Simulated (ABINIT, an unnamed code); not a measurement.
# ZrSe2 (P-3m1): G0W0 with ABINIT, start to end, part 3 of 3

How does a plane-wave GW calculation on ZrSe2 (P-3m1) run from the first input to the gap?

ABINIT 10.8.3; PBE and many-body steps on it, plane waves. Known limits of the many-body steps: not at the basis limit; exchange with frozen shells missing; mesh may overstate the screening; no spin-orbit coupling; coarse k mesh.

So far. Step 4 (Empty states on the mesh, 3×3×2 mesh, 176 bands): On this mesh the gap is 0.472 eV. The earlier step found 0.190 eV, so this mesh misses an edge. Step 5 (Screening, 3×3×2 mesh, 168 bands, screening to 149.7 eV): Local fields lower ε∞ by 13 %. On a Γ-centred mesh this coarse the value itself is usually too large, while a short band sum pulls it down.

### Step 6. Self-energy, 3×3×2 mesh, 168 bands, screening to 149.7 eV

The self-energy is evaluated for the states that the input lists, and the levels follow from it, in one-shot runs by the linearised quasiparticle equation.

This step: G0W0 on PBE, plane waves, norm-conserving pseudopotentials.

File run.abi:

```
acell 3*1.0 Angstrom
rprim 
  3.765999999623 0.000000000087 0.000000000000
  -1.882999999887 3.261451670282 0.000000000000
  0.000000000000 0.000000000000 6.150000000000
ntypat 2
znucl 40 34
natom 3
typat 1 2 2
xred 
  -0.000000000000 -0.000000000000 0.000000000000
  0.666666666667 0.333333333333 0.741954167904
  0.333333333333 0.666666666667 0.258045832096
pp_dirpath "pseudos"
pseudos "Zr.upf, Se.upf"
ecut 39
ngkpt 3 3 2
nshiftk 1
shiftk 0 0 0
kptopt 1
chksymbreak 0
istwfk *1
occopt 1
irdwfk 1
optdriver 4
nband 168
gwcalctyp 0
ecutsigx 39
symsigma 1
nkptgw 2
kptgw 
  0.0000000000 0.0000000000 0.0000000000
  0.3333333333 0.0000000000 0.5000000000
bdgw 
  20 24
  21 24
ecuteps 5.5
irdscr 1
ppmodel 1
indata_prefix "in"
outdata_prefix "out"
tmpdata_prefix "tmp"
```

Launch:

```console
$ OMP_NUM_THREADS=1 mpirun -n 8 abinit run.abi > log
```

Numbers of over 12 decimals in the logs are rounded to 6 here.

Log:

```text
.Version 10.8.3 of ABINIT. v10.8.2 released Aug 2026.

 Symmetries : space group P-3 m 1 (#164); Bravais hP (primitive hexag.)
[... echo of the input left out ...]
== DATASET  1 ==================================================================
-   mpi_nproc: 8, omp_nthreads: 1 (-1 if OMP is not activated)

--- !DatasetInfo
iteration_state: {dtset: 1, }
dimensions: {natom: 3, nkpt: 6, mband: 168, nsppol: 1, nspinor: 1, nspden: 1, mpw: 5958, }
cutoff_energies: {ecut:  39.0, pawecutdg:  -1.0, }
electrons: {nelect:   4.40000000E+01, charge:   0.00000000E+00, occopt:   1.00000000E+00, tsmear:   1.00000000E-02, }

 SIGMA: Calculation of the GW corrections

 Based on a program developped by R.W. Godby, V. Olevano, G. Onida, and L. Reining.
 Incorporated in ABINIT by V. Olevano, G.-M. Rignanese, and M. Torrent.
.Using double precision arithmetic ; gwpc =  8

[... cell and pseudopotentials left out ...]
--------------------------------------------------------------------------------

 ==== K-mesh for the wavefunctions ====
 Number of points in the irreducible wedge :     6
[... list of points left out ...]
 Together with 12 symmetry operations and time-reversal symmetry
 yields    18 points in the full Brillouin Zone.

 ==== Q-mesh for screening function ====
 Number of points in the irreducible wedge :     6
[... list of points left out ...]
 Together with 12 symmetry operations and time-reversal symmetry
 yields    18 points in the full Brillouin Zone.

 vcoul_init : cutoff-mode = AUXILIARY_FUNCTION
 q-points for optical limit:   1
     1)      0.000010    0.000020    0.000030
 setmesh: FFT mesh size selected  =    36x   36x   72
          total number of points  =        93312

 Number of electrons calculated from density =   44.0000; Expected =   44.0000
 average of density, n =  0.086316
 r_s =    1.4037
 omega_plasma =   28.3400 [eV]

 === KS Band Gaps ===
  >>>> For spin  1
   Minimum direct gap =   1.0175 [eV], located at k-point      :   0.0000  0.0000  0.0000
   Fundamental gap    =   0.4718 [eV], Top of valence bands at :   0.0000  0.0000  0.0000
                                       Bottom of conduction at :   0.3333  0.0000  0.5000
 SIGMA fundamental parameters:
 PLASMON POLE MODEL  1
 number of plane-waves for SigmaX                 5907
 number of plane-waves for SigmaC and W            313
 number of plane-waves for wavefunctions          5907
 number of bands                                   168
 number of independent spin polarizations            1
 number of spinorial components                      1
 number of k-points in IBZ                           6
 number of q-points in IBZ                           6
 number of symmetry operations                      12
 number of k-points in BZ                           18
 number of q-points in BZ                           18
 number of frequencies for dSigma/dE                 9
 frequency step for dSigma/dE [eV]                0.25
 number of omega for Sigma on real axis              0
 max omega for Sigma on real axis  [eV]           0.00
 zcut for avoiding poles [eV]                     0.10

 EPSILON^-1 parameters (SCR file):
 dimension of the eps^-1 matrix on file            313
 dimension of the eps^-1 matrix used               313
 number of plane-waves for wavefunctions          5907
 number of bands                                   168
 number of q-points in IBZ                           6
 number of frequencies                               2
 number of real frequencies                          1
 number of imag frequencies                          1

 matrix elements of self-energy operator (all in [eV])

 Perturbative Calculation

--- !SelfEnergy_ee
iteration_state: {dtset: 1, }
kpoint     : [   0.000,    0.000,    0.000, ]
spin       : 1
KS_gap     :    1.017
QP_gap     :    2.541
Delta_QP_KS:    1.523
data: !SigmaeeData |
     Band     E0 <VxcDFT>   SigX SigC(E0)      Z dSigC/dE  Sig(E)    E-E0       E
       20   5.323 -14.283 -17.553   1.996   0.788  -0.268 -15.288  -1.005   4.318
       21   5.323 -14.283 -17.553   1.996   0.788  -0.268 -15.288  -1.005   4.318
       22   5.361 -14.154 -17.165   1.811   0.788  -0.269 -15.100  -0.946   4.416
       23   6.379 -13.953  -8.204  -5.010   0.781  -0.280 -13.376   0.577   6.956
       24   6.379 -13.953  -8.204  -5.010   0.781  -0.280 -13.376   0.577   6.956

--- !SelfEnergy_ee
iteration_state: {dtset: 1, }
kpoint     : [   0.333,    0.000,    0.500, ]
spin       : 1
KS_gap     :    1.575
QP_gap     :    2.765
Delta_QP_KS:    1.189
data: !SigmaeeData |
     Band     E0 <VxcDFT>   SigX SigC(E0)      Z dSigC/dE  Sig(E)    E-E0       E
       21   4.146 -13.339 -16.552   2.070   0.785  -0.275 -14.236  -0.897   3.249
       22   4.258 -13.675 -16.777   1.989   0.785  -0.274 -14.549  -0.874   3.383
       23   5.833 -13.008  -8.243  -4.365   0.788  -0.269 -12.693   0.315   6.148
       24   7.752 -14.875  -8.837  -5.342   0.770  -0.298 -14.339   0.536   8.288

== END DATASET(S) ==============================================================
================================================================================

 -outvars: echo values of variables after computation  --------
           etotal      0.0000000000E+00
            nband         168
             nkpt           6
          spgroup         164
 [... the other variables as echoed above ...]

 Calculation completed.
```

Numbers from this step:

```yaml
g0w0_gap_on_the_points_computed: 1.732 eV
starting_gap_on_the_mesh: 0.4718 eV
k_of_the_valence_top: 0, 0, 0
k_of_the_conduction_bottom: 0.3333, 0, 0.5
z_at_the_valence_top: 0.788
z_at_the_conduction_bottom: 0.788
least_direct_g0w0_gap_on_the_computed_points: 2.54 eV
```

The gap on the mesh goes from 0.47 eV to 1.73 eV, a correction of +1.26 eV. The start differs from the 0.19 eV found before because the two sample other k points.

Limits: finite bands, cutoff and mesh; exchange with frozen shells missing; no spin-orbit coupling; coarse k mesh. v1 is the top filled band, c1 the lowest empty one. Levels before and after the correction, in eV, zero at the valence-band top of each column:

|  | conduction bottom | valence top |
| --- | --- | --- |
| Kohn-Sham | 0.47 | 0.00 |
| G0W0 | 1.73 | 0.00 |

|  | level | energy (eV) |
| --- | --- | --- |
| Kohn-Sham | Γ v3-v2 | -0.039 |
| Kohn-Sham | Γ v1 | 0.000 |
| Kohn-Sham | Γ c1-c2 | 1.017 |
| Kohn-Sham | (0.333 0 0.5) v2 | -1.216 |
| Kohn-Sham | (0.333 0 0.5) v1 | -1.104 |
| Kohn-Sham | (0.333 0 0.5) c1 | 0.472 |
| Kohn-Sham | (0.333 0 0.5) c2 | 2.391 |
| G0W0 | Γ v3-v2 | -0.098 |
| G0W0 | Γ v1 | 0.000 |
| G0W0 | Γ c1-c2 | 2.540 |
| G0W0 | (0.333 0 0.5) v2 | -1.167 |
| G0W0 | (0.333 0 0.5) v1 | -1.033 |
| G0W0 | (0.333 0 0.5) c1 | 1.732 |
| G0W0 | (0.333 0 0.5) c2 | 3.872 |

### Step 8. Outcome

* PBE gap: 0.19 eV, indirect
* G0W0 gap on the mesh: 1.73 eV
* G0W0 gap over the zone (rigid shift): 1.45 eV
* GW settings: 3×3×2 mesh, 168 bands, screening to 149.7 eV, Godby-Needs plasmon pole
* known limits: not at the basis limit; exchange with frozen shells missing; mesh may overstate the screening; no spin-orbit coupling; coarse k mesh

What this shows: G0W0 moves the gap on the mesh from 0.47 eV to 1.73 eV (+1.26 eV), with Z of 0.79 and 0.79 at the edges. The mesh misses the band edges by 0.28 eV in all; a rigid shift gives 1.45 eV for the zone. Local fields lower the RPA ε∞ on this mesh from 38.27 to 33.18; a Γ-centred mesh this coarse tends to raise both, most where the direct gap is narrow, while a short band sum lowers them. Only 2 of the mesh's irreducible points were corrected, so a valley elsewhere could overtake. The dearest step here is «empty states on the mesh». Against experiment, by G0W0@PBE: the gap of 1.45 eV lies +0.25 eV from the measured 1.2 eV (indirect, quoted 2022). The calculation has static nuclei and no excitons; a measured gap holds zero-point and thermal motion, which mostly lowers it. Bands and cutoff are finite, so the gap is not at the basis limit. The miss can reach some tenths of an eV and take either sign; the mesh is an error of its own. In the G0W0 run levels were corrected at 2 k points alone, so a gap called «on the mesh» is the least over those, and an edge elsewhere would be missed. A denser mesh or path gives a starting gap of 0.19 eV: the GW mesh misses a band edge, so its gaps are not the fundamental one. The 3×3×2 mesh is coarse for this cell, which bears on the long-range parts of exchange and screening. The norm-conserving file of at least one element keeps a d shell over frozen s and p shells of the same row. Exchange with those shells is missing from the self-energy, an error of 0.3 to 0.9 eV in cases checked, whose sign depends on which edge lies on those atoms. The RPA ε∞ on this mesh reaches over 25; with a narrow direct gap a coarse mesh can overstate it, and the correction is then too small. The many-body steps are scalar-relativistic: spin-orbit coupling is not in them.

[Paths, hosts, dates, memory and timing lines, banners, echoed tables and standing remarks are left out of the program output.]

[Logs are printed without paths, hosts, clocks, repeated set-up lines and the standing remarks that a program may print on its own settings, such as how far it seeks lower states.]

[Runs of the session that timed out or met a known fault of the program may be left out.]

[Hosts, paths, dates, database ids (printed as entryN), source tags and the programs' standing remarks are cut or masked in the printed files.]

[G0W0 gaps are taken among the corrected bands and points alone; a level outside them can change the order at an edge.]

[Where the unnamed code stands beside ABINIT at settings called matched, ABINIT's density can come from a denser mesh and the files from another edition; pairs whose starting gaps differed by over 0.03 eV were left out, so agreement reads better than it is.]
